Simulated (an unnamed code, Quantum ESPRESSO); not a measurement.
# GaN (F-43m): modes at Γ and the response to a field, part 2 of 3

Wanted: the vibrations of GaN (F-43m) at Γ, by two programs.

Quantum ESPRESSO 7.5; DFT LDA, scalar-relativistic, plane waves, GBRV ultrasoft pseudopotentials.

So far. Step 2 (A first look): A gap of 1.7 eV opens on this mesh, so the crystal is taken as an insulator; the start stands at -6.6 GPa. Step 4 (Self-consistent run for the response): The cell stands at -0.085 GPa, close enough for phonons. The relaxed cell has a = 4.457 Å (conventional setting).

## 5. Linear response at Γ

At q = 0 one unit cell holds all displacements; symmetry groups them into irreducible representations that are solved one by one. The response to a field gives ε∞ and the Born charges, which polar modes need.

File ph.in:

```
phonons
 &inputph
    prefix='x',
    outdir='./tmp',
    fildyn='g.dyn',
    tr2_ph=1.0d-18,
    epsil=.true.,
 /
0.000000000 0.000000000 0.000000000
```

Started as:

```bash
> OMP_NUM_THREADS=1 mpirun -n 4 ph.x -nk 4 -in ph.in > ph.out
```

Output:

```text
[banners, grids, parts of the stress and lines that vanish by symmetry left out]
[banner, memory and clock lines left out]
Program PHONON v.7.5

     ./tmp/x.save/

     IMPORTANT: XC functional enforced from input :
     Exchange-correlation= PZ
                           (   1   1   0   0   0   0   0)
     Any further DFT definition will be discarded
     Please, verify this is what you really want

     G-vector sticks info

     Reading collected, re-writing distributed wavefunctions in ./tmp/

     Number and degeneracy of irreps per q-point
       N         xq(1)         xq(2)         xq(3)   N irreps
       1   0.000000000   0.000000000   0.000000000       2
        3   3

     Calculation of q =    0.0000000   0.0000000   0.0000000

     phonons

     bravais-lattice index     =            2
     lattice parameter (alat)  =       8.4223  a.u.
     unit-cell volume          =     149.3587 (a.u.)^3
     number of atoms/cell      =            2
     number of atomic types    =            2
     kinetic-energy cut-off    =      45.0000  Ry
     charge density cut-off    =     270.0000  Ry
     convergence threshold     =      1.0E-18
     beta                      =       0.7000
     number of iterations used =            4
     Exchange-correlation= PZ
                           (   1   1   0   0   0   0   0)

     celldm(1)=    8.42229  celldm(2)=    0.00000  celldm(3)=    0.00000
     celldm(4)=    0.00000  celldm(5)=    0.00000  celldm(6)=    0.00000

     crystal axes: (cart. coord. in units of alat)
               a(1) = ( -0.5000  0.0000  0.5000 )
               a(2) = (  0.0000  0.5000  0.5000 )
               a(3) = ( -0.5000  0.5000  0.0000 )

     reciprocal axes: (cart. coord. in units 2 pi/alat)
               b(1) = ( -1.0000 -1.0000  1.0000 )
               b(2) = (  1.0000  1.0000  1.0000 )
               b(3) = ( -1.0000  1.0000 -1.0000 )

     Atoms inside the unit cell:

     Cartesian axes

     site n.  atom      mass           positions (alat units)
        1  Ga     69.7230   tau(    1) = (    0.00000    0.00000    0.00000  )
        2  N      14.0070   tau(    2) = (   -0.75000    0.75000    0.75000  )

     Computing dynamical matrix for
                    q = (   0.0000000   0.0000000   0.0000000 )

     25 Sym.Ops. (with q -> -q+G )

     G cutoff =  485.1369  (  11191 G-vectors)     FFT grid: ( 32, 32, 32)
     G cutoff =  323.4246  (   6081 G-vectors)  smooth grid: ( 25, 25, 25)
     number of k points=    72
                       cart. coord. in units 2pi/alat
        k(    1) = (   0.0000000   0.0000000   0.0000000), wk =   0.0011574
        k(    2) = (  -0.0833333   0.0833333  -0.0833333), wk =   0.0092593
        k(    3) = (  -0.1666667   0.1666667  -0.1666667), wk =   0.0092593
        [... further k-points left out ...]

     PseudoPot. # 1 for Ga read from file:
     ./pseudo/Ga.upf
     Pseudo is Ultrasoft + core correction, Zval = 19.0
     Using radial grid of  871 points,  6 beta functions with:
                l(1) =   0
                l(2) =   0
                l(3) =   1
                l(4) =   1
                l(5) =   2
                l(6) =   2
     Q(r) pseudized with  8 coefficients,  rinner =    1.250   1.250   1.250
                                                       1.250   1.250

     PseudoPot. # 2 for N  read from file:
     ./pseudo/N.upf
     Pseudo is Ultrasoft + core correction, Zval =  5.0
     Using radial grid of  729 points,  4 beta functions with:
                l(1) =   0
                l(2) =   0
                l(3) =   1
                l(4) =   1
     Q(r) pseudized with  8 coefficients,  rinner =    0.900   0.900   0.900

     Mode symmetry, T_d (-43m)  point group:

     Electric field:
     Dielectric constant
     Born effective charges as d Force / d E

     Atomic displacements:
     There are    2 irreducible representations

     Representation     1      3 modes -  To be done

     Representation     2      3 modes -  To be done

     Alpha used in Ewald sum =   2.6000

     Electric Fields Calculation

      thresh= 1.000E-02 alpha_mix =  0.700 |ddv_scf|^2 =  2.543E-08

      thresh= 1.595E-05 alpha_mix =  0.700 |ddv_scf|^2 =  3.117E-10

      thresh= 1.766E-06 alpha_mix =  0.700 |ddv_scf|^2 =  1.341E-11

      thresh= 3.662E-07 alpha_mix =  0.700 |ddv_scf|^2 =  2.723E-13

      thresh= 5.218E-08 alpha_mix =  0.700 |ddv_scf|^2 =  2.358E-15

      thresh= 4.856E-09 alpha_mix =  0.700 |ddv_scf|^2 =  2.686E-17

      thresh= 5.183E-10 alpha_mix =  0.700 |ddv_scf|^2 =  6.597E-20

     End of electric fields calculation

          Dielectric constant in cartesian axis

          (       5.747829061      -0.000000000      -0.000000000 )
          (       0.000000000       5.747829061       0.000000000 )
          (      -0.000000000      -0.000000000       5.747829061 )

          Effective charges (d Force / dE) in cartesian axis without acoustic sum rule applied (asr)

           atom    1  Ga    Mean Z*:        2.64449
      Ex  (        2.64449        0.00000        0.00000 )
      Ey  (        0.00000        2.64449       -0.00000 )
      Ez  (        0.00000        0.00000        2.64449 )
           atom    2  N     Mean Z*:       -2.63827
      Ex  (       -2.63827       -0.00000        0.00000 )
      Ey  (       -0.00000       -2.63827       -0.00000 )
      Ez  (        0.00000       -0.00000       -2.63827 )

          Effective charges Sum: Mean:        0.00622
              0.00622        0.00000        0.00000
              0.00000        0.00622       -0.00000
              0.00000       -0.00000        0.00622

          Effective charges (d Force / dE) in cartesian axis with asr applied:
           atom    1  Ga    Mean Z*:        2.64138
      E*x (        2.64138        0.00000       -0.00000 )
      E*y (        0.00000        2.64138       -0.00000 )
      E*z (        0.00000        0.00000        2.64138 )
           atom    2  N     Mean Z*:       -2.64138
      E*x (       -2.64138       -0.00000        0.00000 )
      E*y (       -0.00000       -2.64138        0.00000 )
      E*z (       -0.00000       -0.00000       -2.64138 )

     Representation #   1 modes #   1   2   3

     Self-consistent Calculation

      thresh= 1.000E-02 alpha_mix =  0.700 |ddv_scf|^2 =  7.797E-07

      thresh= 8.830E-05 alpha_mix =  0.700 |ddv_scf|^2 =  8.679E-09

      thresh= 9.316E-06 alpha_mix =  0.700 |ddv_scf|^2 =  1.702E-11

      thresh= 4.126E-07 alpha_mix =  0.700 |ddv_scf|^2 =  1.755E-13

      thresh= 4.189E-08 alpha_mix =  0.700 |ddv_scf|^2 =  2.965E-15

      thresh= 5.445E-09 alpha_mix =  0.700 |ddv_scf|^2 =  1.854E-17

      thresh= 4.306E-10 alpha_mix =  0.700 |ddv_scf|^2 =  3.802E-19

     End of self-consistent calculation

     Convergence has been achieved

     Representation #   2 modes #   4   5   6

     Self-consistent Calculation

      thresh= 1.000E-02 alpha_mix =  0.700 |ddv_scf|^2 =  2.445E-05

      thresh= 4.945E-04 alpha_mix =  0.700 |ddv_scf|^2 =  2.032E-07

      thresh= 4.508E-05 alpha_mix =  0.700 |ddv_scf|^2 =  3.492E-09

      thresh= 5.909E-06 alpha_mix =  0.700 |ddv_scf|^2 =  1.298E-11

      thresh= 3.603E-07 alpha_mix =  0.700 |ddv_scf|^2 =  6.237E-13

      thresh= 7.898E-08 alpha_mix =  0.700 |ddv_scf|^2 =  2.032E-15

      thresh= 4.508E-09 alpha_mix =  0.700 |ddv_scf|^2 =  1.080E-16

      thresh= 1.039E-09 alpha_mix =  0.700 |ddv_scf|^2 =  4.731E-19

     End of self-consistent calculation

     Convergence has been achieved

     Number of q in the star =    1
     List of q in the star:
          1   0.000000000   0.000000000   0.000000000

          Dielectric constant in cartesian axis

          (       5.747829061      -0.000000000      -0.000000000 )
          (       0.000000000       5.747829061       0.000000000 )
          (      -0.000000000      -0.000000000       5.747829061 )

          Effective charges (d Force / dE) in cartesian axis without acoustic sum rule applied (asr)

           atom    1  Ga    Mean Z*:        2.64449
      Ex  (        2.64449        0.00000        0.00000 )
      Ey  (        0.00000        2.64449       -0.00000 )
      Ez  (        0.00000        0.00000        2.64449 )
           atom    2  N     Mean Z*:       -2.63827
      Ex  (       -2.63827       -0.00000        0.00000 )
      Ey  (       -0.00000       -2.63827       -0.00000 )
      Ez  (        0.00000       -0.00000       -2.63827 )

          Effective charges Sum: Mean:        0.00622
              0.00622        0.00000        0.00000
              0.00000        0.00622       -0.00000
              0.00000       -0.00000        0.00622

          Effective charges (d Force / dE) in cartesian axis with asr applied:
           atom    1  Ga    Mean Z*:        2.64138
      E*x (        2.64138        0.00000       -0.00000 )
      E*y (        0.00000        2.64138       -0.00000 )
      E*z (        0.00000        0.00000        2.64138 )
           atom    2  N     Mean Z*:       -2.64138
      E*x (       -2.64138       -0.00000        0.00000 )
      E*y (       -0.00000       -2.64138        0.00000 )
      E*z (       -0.00000       -0.00000       -2.64138 )

     Diagonalizing the dynamical matrix

     q = (    0.000000000   0.000000000   0.000000000 )

 **************************************************************************
     freq (    1) =      -0.319119 [THz] =     -10.644650 [cm-1]
     freq (    2) =      -0.319119 [THz] =     -10.644650 [cm-1]
     freq (    3) =      -0.319119 [THz] =     -10.644650 [cm-1]
     freq (    4) =      16.609751 [THz] =     554.041660 [cm-1]
     freq (    5) =      16.609751 [THz] =     554.041660 [cm-1]
     freq (    6) =      16.609751 [THz] =     554.041660 [cm-1]
 **************************************************************************

     Mode symmetry, T_d (-43m)  point group:

     freq (   1-   3) =        -10.6  [cm-1]   --> T_2  G_15 P_4   I+R
     freq (   4-   6) =        554.0  [cm-1]   --> T_2  G_15 P_4   I+R
```

Read from the output:

* miss of the charge sum rule: 0.006220 e
* largest acoustic frequency at the zone centre before the sum rule: -10.64 cm⁻¹
* highest optical zone-centre mode (no LO-TO term): 554.0 cm⁻¹
* lowest optical zone-centre mode: 554.0 cm⁻¹
* mean high-frequency dielectric constant: 5.748
* largest Born charge in size (third of the trace): 2.644 e

Optical modes; normalised displacements of the dynamical-matrix file. The modes at Γ (shares of kinetic energy by element, %):

```tsv
mode	frequency (cm⁻¹)	symmetry	Ga %	N %
1	554.0	T2	17	83
2	554.0	T2	17	83
3	554.0	T2	17	83
```

Displacements in mode 2 (554.0 cm⁻¹), the largest set to 1:
```
Ga1  0.01 -0.20 -0.12
N2  -0.05  1.00  0.61
```

Born charge (rows field, columns displacement), before the sum rule (e), principal values of the symmetric part by kind of site:

```tsv
atom	atoms with these values	low	middle	high	mean
Ga1	1	2.64	2.64	2.64	2.64
N2	1	-2.64	-2.64	-2.64	-2.64
```

In full for Ga1:

```
2.64 0.00 0.00
0.00 2.64 0.00
0.00 0.00 2.64
```

High-frequency dielectric tensor:

```
5.75 0.00 0.00
0.00 5.75 0.00
0.00 0.00 5.75
```

The acoustic modes at Γ come out as far as 10.6 cm⁻¹ from zero, where they should vanish, a sizeable error of basis and grid; the Born charges miss their sum rule by 0.0062 e, which is good.

## 6. Modes with the sum rule

A rigid shift of the crystal must cost nothing, but grids and finite bases break this; the acoustic sum rule is imposed before the matrix is diagonalised again. With Born charges the intensities follow, and the static dielectric tensor.

File dynmat.in:

```
 &input
    fildyn='g.dyn',
    asr='simple',
    lperm=.true.,
 /
```

Started as:

```bash
> dynmat.x -in dynmat.in > dynmat.out
```

Output:

```text
[banner, memory and clock lines left out]
Program DYNMAT v.7.5

     Reading Dynamical Matrix from file g.dyn
     ...Force constants read
     ...epsilon and Z* read
     A direction for q was not specified:TO-LO splitting will be absent

     Polarizability (A^3 units)
     multiply by 0.387205 for Clausius-Mossotti correction
         8.362171    0.000000   -0.000000
        -0.000000    8.362171   -0.000000
        -0.000000    0.000000    8.362171

     IR activities are in (D/A)^2/amu units

# mode   [cm-1]    [THz]      IR
    1     -0.00   -0.0000    0.0000
    2      0.00    0.0000    0.0000
    3      0.00    0.0000    0.0000
    4    554.20   16.6144   13.8004
    5    554.20   16.6144   13.8004
    6    554.20   16.6144   13.8004

Electronic dielectric permittivity tensor (relative, adimensional)
         5.747829    0.000000   -0.000000
        -0.000000    5.747829   -0.000000
        -0.000000    0.000000    5.747829

 ... with zone-center polar mode contributions
        10.077798    0.000000    0.000000
         0.000000   10.077798    0.000000
         0.000000    0.000000   10.077798
```

Read from the output:

| Item | Value |
| --- | --- |
| highest optical zone-centre mode (no LO-TO term) | 554.2 cm⁻¹ |
| lowest optical zone-centre mode | 554.2 cm⁻¹ |
| mean static dielectric constant | 10.08 |

Zone-centre frequencies as printed; negative means imaginary. Modes:

```tsv
mode	frequency (cm⁻¹)
1	0
2	0
3	0
4	554.2
5	554.2
6	554.2
```

Degenerate modes summed, no LO-TO term. Lines of the infrared spectrum (strongest = 100):

```tsv
position (cm⁻¹)	lines merged	label	IR intensity, relative
554	3	T2	100
```

Static dielectric tensor (ions relaxed, fixed cell):

```
10.08  0.00  0.00
 0.00 10.08  0.00
 0.00  0.00 10.08
```

The rule moves no optical mode by more than 0.2 cm⁻¹.

## 7. Sum rules set otherwise: a sum rule for molecules or wires on a crystal

This rule also removes rotations, which suits molecules and not a crystal; it is tried to see the harm.

File dynmat.in:

```
 &input
    fildyn='g.dyn',
    asr='zero-dim',
    lperm=.true.,
 /
```

Started as:

```bash
> dynmat.x -in dynmat.in > dynmat.out
```

Output:

```text
[banner, memory and clock lines left out]
Program DYNMAT v.7.5

     Reading Dynamical Matrix from file g.dyn
     ...Force constants read
     ...epsilon and Z* read
     Acoustic Sum Rule: || Z*(ASR) - Z*(orig)|| =    5.282771E+00
     Acoustic Sum Rule: ||dyn(ASR) - dyn(orig)||=    7.663811E-01
     A direction for q was not specified:TO-LO splitting will be absent

     Polarizability (A^3 units)
     multiply by 0.387205 for Clausius-Mossotti correction
         8.362171    0.000000   -0.000000
        -0.000000    8.362171   -0.000000
        -0.000000    0.000000    8.362171

     IR activities are in (D/A)^2/amu units

# mode   [cm-1]    [THz]      IR
    1     -0.00   -0.0000    0.0000
    2     -0.00   -0.0000    0.0000
    3      0.00    0.0000    0.0000
    4      0.00    0.0000    0.0000
    5      0.00    0.0000    0.0000
    6    554.01   16.6089   13.8004

Electronic dielectric permittivity tensor (relative, adimensional)
         5.747829    0.000000   -0.000000
        -0.000000    5.747829   -0.000000
        -0.000000    0.000000    5.747829

 ... with zone-center polar mode contributions
         7.192108   -1.444279   -1.444279
        -1.444279    7.192108    1.444279
        -1.444279    1.444279    7.192108
```

The run ended normally, but on settings that are not sound.

The fault: a sum rule for molecules or wires on a crystal; 2 optical modes are projected out to zero frequency, as if they were rotations, and the static dielectric tensor is spoilt.

For a crystal the rule has to be 'simple' or 'crystal'.

Zone-centre frequencies as printed; negative means imaginary. Modes:

```tsv
mode	frequency (cm⁻¹)
1	0
2	0
3	0
4	0
5	0
6	554
```

## 8. Sum rules set otherwise (asr crystal)

The rule can be imposed in more than one way; the choices should agree where the raw error is small.

File dynmat.in:

```
 &input
    fildyn='g.dyn',
    asr='crystal',
    lperm=.true.,
 /
```

Started as:

```bash
> dynmat.x -in dynmat.in > dynmat.out
```

Output:

```text
[banner, memory and clock lines left out]
Program DYNMAT v.7.5

     Reading Dynamical Matrix from file g.dyn
     ...Force constants read
     ...epsilon and Z* read
     Acoustic Sum Rule: || Z*(ASR) - Z*(orig)|| =    7.619093E-03
     Acoustic Sum Rule: ||dyn(ASR) - dyn(orig)||=    7.393970E-04
     A direction for q was not specified:TO-LO splitting will be absent

     Polarizability (A^3 units)
     multiply by 0.387205 for Clausius-Mossotti correction
         8.362171    0.000000   -0.000000
        -0.000000    8.362171   -0.000000
        -0.000000    0.000000    8.362171

     IR activities are in (D/A)^2/amu units

# mode   [cm-1]    [THz]      IR
    1     -0.00   -0.0000    0.0000
    2      0.00    0.0000    0.0000
    3      0.00    0.0000    0.0000
    4    554.01   16.6089   13.8004
    5    554.01   16.6089   13.8004
    6    554.01   16.6089   13.8004

Electronic dielectric permittivity tensor (relative, adimensional)
         5.747829    0.000000   -0.000000
        -0.000000    5.747829   -0.000000
        -0.000000    0.000000    5.747829

 ... with zone-center polar mode contributions
        10.080666    0.000000    0.000000
         0.000000   10.080666   -0.000000
         0.000000   -0.000000   10.080666
```

Read from the output:

- highest optical zone-centre mode (no LO-TO term): 554.0 cm⁻¹
- lowest optical zone-centre mode: 554.0 cm⁻¹

Zone-centre frequencies as printed; negative means imaginary. Modes:

```tsv
mode	frequency (cm⁻¹)
1	0
2	0
3	0
4	554
5	554
6	554
```

Against the first rule no mode moves by more than 0.2 cm⁻¹.

## 9. The LO-TO splitting (1 0 0)

A longitudinal polar mode sets up a macroscopic field that stiffens it; the term hangs on the direction from which q goes to zero.

File dynmat.in:

```
 &input
    fildyn='g.dyn',
    asr='simple',
    q(1)=1.0,
    q(2)=0.0,
    q(3)=0.0,
 /
```

Started as:

```bash
> dynmat.x -in dynmat.in > dynmat.out
```

Output:

```text
[banner, memory and clock lines left out]
Program DYNMAT v.7.5

     Reading Dynamical Matrix from file g.dyn
     ...Force constants read
     ...epsilon and Z* read

     Polarizability (A^3 units)
     multiply by 0.387205 for Clausius-Mossotti correction
         8.362171    0.000000   -0.000000
        -0.000000    8.362171   -0.000000
        -0.000000    0.000000    8.362171

     IR activities are in (D/A)^2/amu units

# mode   [cm-1]    [THz]      IR
    1     -0.00   -0.0000    0.0000
    2     -0.00   -0.0000    0.0000
    3      0.00    0.0000    0.0000
    4    554.20   16.6144   13.8004
    5    554.20   16.6144   13.8004
    6    733.83   21.9996   13.8004
```

Read from the output:

| Item | Value |
| --- | --- |
| highest mode moved by the LO-TO term | 733.8 cm⁻¹ |

Zone-centre frequencies as printed; negative means imaginary. Modes:

```tsv
mode	frequency (cm⁻¹)
1	0
2	0
3	0
4	554.2
5	554.2
6	733.8
```

The field moves one mode, from 554 to 734 cm⁻¹; the others stay.

(Continued in part 3 of 3.)

[Host names and launcher messages were left out of these logs when they were recorded.]

[Logs are printed without paths, hosts, clocks, repeated set-up lines and the standing remarks that a program may print on its own settings, such as how far it seeks lower states.]

[Hosts, paths, dates, database ids (printed as entryN), source tags and the programs' standing remarks are cut or masked in the printed files.]
